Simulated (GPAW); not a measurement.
An input for GPAW 26.7.0 (BaO2 (I4/mmm)):

```python
import json
import numpy as np
from gpaw.mpi import world
from gpaw.response.g0w0 import G0W0

gw = G0W0('full.gpw',
    filename='gw',
    kpts=[0, 12],
    bands=(9, 13),
    ecut=200.0,
    integrate_gamma='WS',
    ppa=True,
    ecut_extrapolation=True)
gw.calculate()
res = {mode: {k: v for k, v in r.items() if k != 'sigma_eskwn'}
       for mode, r in gw.all_results.items()}

if world.rank == 0:
    with open('result.json', 'w') as f:
        json.dump(res, f, default=lambda x: x.tolist())
```

```sh
mpirun -n 4 gpaw python run.py
```

The stored states that it reads are on a 4×4×4 mesh. It takes space group I4/mmm (No. 139, tetragonal). The conventional cell has a = 3.802 Å, b = 3.802 Å, c = 6.779 Å, α = 90.00°, β = 90.00°, γ = 90.00°. Ba has 10 O at 2.65 to 2.79 Å nearest. O has 1 O at 1.48 Å and 5 Ba at 2.65 to 2.79 Å nearest. Farther neighbours and most contacts between anions are not listed.

How long will it take on 4 MPI ranks of Arm Neoverse V2, shared host, and how much memory?

It took 5.8 min; on shared hardware allow 2.9 min to 12 min. Peak host memory was 1.7 GiB.

The screening grows as filled bands × empty bands × pairs of k points, times the square of the screening basis for the matrix.

[Paths, hosts, dates, memory and timing lines, banners, echoed tables and standing remarks are left out of the program output.]

[Logs are printed without paths, hosts, clocks, repeated set-up lines and the standing remarks that a program may print on its own settings, such as how far it seeks lower states.]

[Runs of the session that timed out or met a known fault of the program may be left out.]

[Hosts, paths, dates, database ids (printed as entryN), source tags and the programs' standing remarks are cut or masked in the printed files.]
